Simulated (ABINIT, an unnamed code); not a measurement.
# A GW chain in ABINIT: PbI2 (P-3m1), part 3 of 3

Wanted: ground state, empty states, screening and self-energy for PbI2 (P-3m1).

ABINIT 10.8.3; PBE and many-body steps on it, plane waves. Known limits of the many-body steps: not at the basis limit; exchange with frozen shells missing; no spin-orbit coupling; coarse k mesh.

So far. Step 3 (Bands along the symmetry lines): The gap is 2.221 eV, as in the run before at this level. Step 4 (Empty states on the mesh, 3×3×2 mesh, 81 bands): On this mesh the gap is 2.221 eV.

## 5. Screening, 3×3×2 mesh, 75 bands, screening to 98 eV

The RPA dielectric matrix is built and inverted for each q.

This step: RPA screening on PBE, plane waves, norm-conserving pseudopotentials.

Contents of run.abi:

```
acell 3*1.0 Angstrom
rprim 
  4.554999999978 0.000000000005 0.000000000000
  -2.277499999993 3.944745714217 0.000000000000
  0.000000000000 0.000000000000 6.977000000000
ntypat 2
znucl 82 53
natom 3
typat 1 2 2
xred 
  0.000000000000 0.000000000000 0.000000000000
  0.333333333333 0.666666666667 0.265000000000
  0.666666666667 0.333333333333 0.735000000000
pp_dirpath "pseudos"
pseudos "Pb.upf, I.upf"
ecut 31
ngkpt 3 3 2
nshiftk 1
shiftk 0 0 0
kptopt 1
chksymbreak 0
istwfk *1
occopt 1
irdwfk 1
optdriver 3
nband 75
ecuteps 3.6
inclvkb 2
awtr 1
symchi 1
indata_prefix "in"
outdata_prefix "out"
tmpdata_prefix "tmp"
```

Started as:

```
$ OMP_NUM_THREADS=1 mpirun -n 4 abinit run.abi > log
```

Numbers of over 12 decimals in the logs are rounded to 6 here.

Log:

```text
.Version 10.8.3 of ABINIT. v10.8.2 released Aug 2026.

 Symmetries : space group P-3 m 1 (#164); Bravais hP (primitive hexag.)
[... echo of the input left out ...]
== DATASET  1 ==================================================================
-   mpi_nproc: 4, omp_nthreads: 1 (-1 if OMP is not activated)

--- !DatasetInfo
iteration_state: {dtset: 1, }
dimensions: {natom: 3, nkpt: 6, mband: 75, nsppol: 1, nspinor: 1, nspden: 1, mpw: 7018, }
cutoff_energies: {ecut:  31.0, pawecutdg:  -1.0, }
electrons: {nelect:   2.80000000E+01, charge:   0.00000000E+00, occopt:   1.00000000E+00, tsmear:   1.00000000E-02, }

 SCREENING: Calculation of the susceptibility and dielectric matrices

 Based on a program developped by R.W. Godby, V. Olevano, G. Onida, and L. Reining.
 Incorporated in ABINIT by V. Olevano, G.-M. Rignanese, and M. Torrent.
.Using double precision arithmetic ; gwpc =  8

[... cell and pseudopotentials left out ...]
--------------------------------------------------------------------------------

 ==== K-mesh for the wavefunctions ====
 Number of points in the irreducible wedge :     6
[... list of points left out ...]
 Together with 12 symmetry operations and time-reversal symmetry
 yields    18 points in the full Brillouin Zone.

 ==== Q-mesh for the screening function ====
 Number of points in the irreducible wedge :     6
[... list of points left out ...]
 Together with 12 symmetry operations and time-reversal symmetry
 yields    18 points in the full Brillouin Zone.

 setmesh: FFT mesh size selected  =    25x   25x   45
          total number of points  =        28125

 vcoul_init : cutoff-mode = AUXILIARY_FUNCTION
 q-points for optical limit:   1
     1)      0.000010    0.000020    0.000030

- screening: taking advantage of time-reversal symmetry
- Maximum band index for partially occupied states nbvw = 14
- Remaining bands to be divided among processors   nbcw = 61
- Number of bands treated by each node ~15

 Number of electrons calculated from density =   28.0000; Expected =   28.0000
 average of density, n =  0.033097
 r_s =    1.9322
 omega_plasma =   17.5488 [eV]

 calculating chi0 at frequencies [eV] :
  1    0.000000E+00    0.000000E+00
  2    0.000000E+00    1.754883E+01

--------------------------------------------------------------------------------
  q-point number  1        q = ( 0.000000, 0.000000, 0.000000) [r.l.u.]
--------------------------------------------------------------------------------
[... chi0 elements left out ...]
 For q-point:  0.000010 0.000020 0.000030
  dielectric constant =   6.1236
  dielectric constant without local fields =   7.6518

  Average fulfillment of the sum rule on Im[epsilon] for q-point    1 :     69.67  [%]
[... wings left out ...]
  q-point number  2        q = ( 0.333333, 0.000000, 0.000000) [r.l.u.]
--------------------------------------------------------------------------------
[... chi0 elements left out ...]
  Average fulfillment of the sum rule on Im[epsilon] for q-point    2 :     79.37  [%]

 [... 4 further q-points ...]
```

This step gave:

```
ε∞ with local fields, on this mesh, along the program's q direction : 6.124
the same without local fields                                       : 7.652
plasma frequency                                                    : 17.55 eV
plane waves in the screening matrix                                 : 287
```

Local fields lower ε∞ by 20 %. On a Γ-centred mesh this coarse the value itself is usually too large, while a short band sum pulls it down.

## 6. Self-energy, 3×3×2 mesh, 75 bands, screening to 98 eV

The self-energy is evaluated for the states that the input lists, and the levels follow from it, in one-shot runs by the linearised quasiparticle equation.

This step: G0W0 on PBE, plane waves, norm-conserving pseudopotentials.

Changes to run.abi since step 5:

```diff
@@ -24,8 +24,17 @@
 irdwfk 1
-optdriver 3
+optdriver 4
 nband 75
+gwcalctyp 0
+ecutsigx 31
+symsigma 1
+nkptgw 2
+kptgw 
+  0.0000000000 0.0000000000 0.5000000000
+  0.0000000000 0.0000000000 0.0000000000
+bdgw 
+  12 17
+  12 17
 ecuteps 3.6
-inclvkb 2
-awtr 1
-symchi 1
+irdscr 1
+ppmodel 1
 indata_prefix "in"
```

Log:

```text
.Version 10.8.3 of ABINIT. v10.8.2 released Aug 2026.

 Symmetries : space group P-3 m 1 (#164); Bravais hP (primitive hexag.)
[... echo of the input left out ...]
== DATASET  1 ==================================================================
-   mpi_nproc: 4, omp_nthreads: 1 (-1 if OMP is not activated)

--- !DatasetInfo
iteration_state: {dtset: 1, }
dimensions: {natom: 3, nkpt: 6, mband: 75, nsppol: 1, nspinor: 1, nspden: 1, mpw: 7018, }
cutoff_energies: {ecut:  31.0, pawecutdg:  -1.0, }
electrons: {nelect:   2.80000000E+01, charge:   0.00000000E+00, occopt:   1.00000000E+00, tsmear:   1.00000000E-02, }

 SIGMA: Calculation of the GW corrections

 Based on a program developped by R.W. Godby, V. Olevano, G. Onida, and L. Reining.
 Incorporated in ABINIT by V. Olevano, G.-M. Rignanese, and M. Torrent.
.Using double precision arithmetic ; gwpc =  8

[... cell and pseudopotentials left out ...]
--------------------------------------------------------------------------------

 ==== K-mesh for the wavefunctions ====
 Number of points in the irreducible wedge :     6
[... list of points left out ...]
 Together with 12 symmetry operations and time-reversal symmetry
 yields    18 points in the full Brillouin Zone.

 ==== Q-mesh for screening function ====
 Number of points in the irreducible wedge :     6
[... list of points left out ...]
 Together with 12 symmetry operations and time-reversal symmetry
 yields    18 points in the full Brillouin Zone.

 vcoul_init : cutoff-mode = AUXILIARY_FUNCTION
 q-points for optical limit:   1
     1)      0.000010    0.000020    0.000030
 setmesh: FFT mesh size selected  =    40x   40x   72
          total number of points  =       115200

 Number of electrons calculated from density =   28.0000; Expected =   28.0000
 average of density, n =  0.033097
 r_s =    1.9322
 omega_plasma =   17.5488 [eV]

 === KS Band Gaps ===
  >>>> For spin  1
   Minimum direct gap =   2.2206 [eV], located at k-point      :   0.0000  0.0000  0.5000
   Fundamental gap    =   2.2206 [eV], Top of valence bands at :   0.0000  0.0000  0.5000
                                       Bottom of conduction at :   0.0000  0.0000  0.5000
 SIGMA fundamental parameters:
 PLASMON POLE MODEL  1
 number of plane-waves for SigmaX                 6957
 number of plane-waves for SigmaC and W            287
 number of plane-waves for wavefunctions          6957
 number of bands                                    75
 number of independent spin polarizations            1
 number of spinorial components                      1
 number of k-points in IBZ                           6
 number of q-points in IBZ                           6
 number of symmetry operations                      12
 number of k-points in BZ                           18
 number of q-points in BZ                           18
 number of frequencies for dSigma/dE                 9
 frequency step for dSigma/dE [eV]                0.25
 number of omega for Sigma on real axis              0
 max omega for Sigma on real axis  [eV]           0.00
 zcut for avoiding poles [eV]                     0.10

 EPSILON^-1 parameters (SCR file):
 dimension of the eps^-1 matrix on file            287
 dimension of the eps^-1 matrix used               287
 number of plane-waves for wavefunctions          6957
 number of bands                                    75
 number of q-points in IBZ                           6
 number of frequencies                               2
 number of real frequencies                          1
 number of imag frequencies                          1

 matrix elements of self-energy operator (all in [eV])

 Perturbative Calculation

--- !SelfEnergy_ee
iteration_state: {dtset: 1, }
kpoint     : [   0.000,    0.000,    0.500, ]
spin       : 1
KS_gap     :    2.221
QP_gap     :    2.729
Delta_QP_KS:    0.508
data: !SigmaeeData |
     Band     E0 <VxcDFT>   SigX SigC(E0)      Z dSigC/dE  Sig(E)    E-E0       E
       12   0.543 -11.450 -14.019   2.300   0.781  -0.280 -11.660  -0.210   0.333
       13   0.543 -11.450 -14.019   2.300   0.781  -0.280 -11.660  -0.210   0.333
       14   1.299 -11.859 -13.771   1.722   0.790  -0.266 -12.009  -0.149   1.150
       15   3.520  -8.922  -5.802  -2.678   0.813  -0.231  -8.563   0.359   3.879
       16   4.474 -10.002  -6.950  -2.512   0.806  -0.240  -9.566   0.436   4.909
       17   4.474 -10.002  -6.950  -2.512   0.806  -0.240  -9.566   0.436   4.909

--- !SelfEnergy_ee
iteration_state: {dtset: 1, }
kpoint     : [   0.000,    0.000,    0.000, ]
spin       : 1
KS_gap     :    3.170
QP_gap     :    3.812
Delta_QP_KS:    0.642
data: !SigmaeeData |
     Band     E0 <VxcDFT>   SigX SigC(E0)      Z dSigC/dE  Sig(E)    E-E0       E
       12   0.365 -11.332 -13.985   2.344   0.780  -0.282 -11.573  -0.241   0.125
       13   0.365 -11.332 -13.985   2.344   0.780  -0.282 -11.573  -0.241   0.125
       14   0.593 -11.408 -13.980   2.274   0.780  -0.282 -11.641  -0.233   0.359
       15   3.762  -9.089  -5.925  -2.659   0.810  -0.235  -8.680   0.409   4.171
       16   4.664 -10.191  -7.064  -2.542   0.804  -0.244  -9.721   0.470   5.134
       17   4.664 -10.191  -7.064  -2.542   0.804  -0.244  -9.721   0.470   5.134

== END DATASET(S) ==============================================================
================================================================================

 -outvars: echo values of variables after computation  --------
           etotal      0.0000000000E+00
            nband          75
             nkpt           6
          spgroup         164
 [... the other variables as echoed above ...]

 Calculation completed.
```

This step gave:

```
G0W0 gap on the points computed              : 2.729 eV
starting gap on the mesh                     : 2.221 eV
k of the valence top                         : 0, 0, 0.5
k of the conduction bottom                   : 0, 0, 0.5
Z at the valence top                         : 0.79
Z at the conduction bottom                   : 0.813
least direct G0W0 gap on the computed points : 2.729 eV
```

The gap on the mesh goes from 2.22 eV to 2.73 eV, a correction of +0.51 eV.

Limits: finite bands, cutoff and mesh; exchange with frozen shells missing; no spin-orbit coupling; coarse k mesh. v1 is the top filled band, c1 the lowest empty one. The levels before and after the correction (eV, zero at the valence-band top of each column):

```
           conduction bottom  valence top
Kohn-Sham               2.22         0.00
     G0W0               2.73         0.00
```

```
                     level  energy (eV)
Kohn-Sham  (0 0 0.5) v3-v2       -0.756
Kohn-Sham     (0 0 0.5) v1        0.000
Kohn-Sham     (0 0 0.5) c1        2.221
Kohn-Sham  (0 0 0.5) c2-c3        3.174
     G0W0  (0 0 0.5) v3-v2       -0.817
     G0W0     (0 0 0.5) v1        0.000
     G0W0     (0 0 0.5) c1        2.729
     G0W0  (0 0 0.5) c2-c3        3.759
```

## 8. Outcome

```yaml
pbe_gap: 2.22 eV, direct
g0w0_gap_on_the_mesh: 2.73 eV
gw_settings: 3×3×2 mesh, 75 bands, screening to 98 eV, Godby-Needs plasmon pole
known_limits: not at the basis limit; exchange with frozen shells missing; no spin-orbit coupling; coarse k mesh
```

In words: G0W0 moves the gap on the mesh from 2.22 eV to 2.73 eV (+0.51 eV), with Z of 0.79 and 0.81 at the edges. Local fields lower the RPA ε∞ on this mesh from 7.65 to 6.12; a Γ-centred mesh this coarse tends to raise both, most where the direct gap is narrow, while a short band sum lowers them. Only 2 of the mesh's irreducible points were corrected, so a valley elsewhere could overtake. Bands and cutoff are finite, so the gap is not at the basis limit. The miss can reach some tenths of an eV and take either sign; the mesh is an error of its own. In the G0W0 run levels were corrected at 2 k points alone, so a gap called «on the mesh» is the least over those, and an edge elsewhere would be missed. The 3×3×2 mesh is coarse for this cell, which bears on the long-range parts of exchange and screening. Where an edge is built on 6p states of lead, bismuth or thallium, scalar-relativistic gaps usually stand too wide, by a few tenths to over one eV. The norm-conserving file of at least one element keeps a d shell over frozen s and p shells of the same row. Exchange with those shells is missing from the self-energy, an error of 0.3 to 0.9 eV in cases checked, whose sign depends on which edge lies on those atoms. The many-body steps are scalar-relativistic: spin-orbit coupling is not in them.

[Paths, hosts, dates, memory and timing lines, banners, echoed tables and standing remarks are left out of the program output.]

[Logs are printed without paths, hosts, clocks, repeated set-up lines and the standing remarks that a program may print on its own settings, such as how far it seeks lower states.]

[Runs of the session that timed out or met a known fault of the program may be left out.]

[Hosts, paths, dates, database ids (printed as entryN), source tags and the programs' standing remarks are cut or masked in the printed files.]

[G0W0 gaps are taken among the corrected bands and points alone; a level outside them can change the order at an edge.]

[Where the unnamed code stands beside ABINIT at settings called matched, ABINIT's density can come from a denser mesh and the files from another edition; pairs whose starting gaps differed by over 0.03 eV were left out, so agreement reads better than it is.]
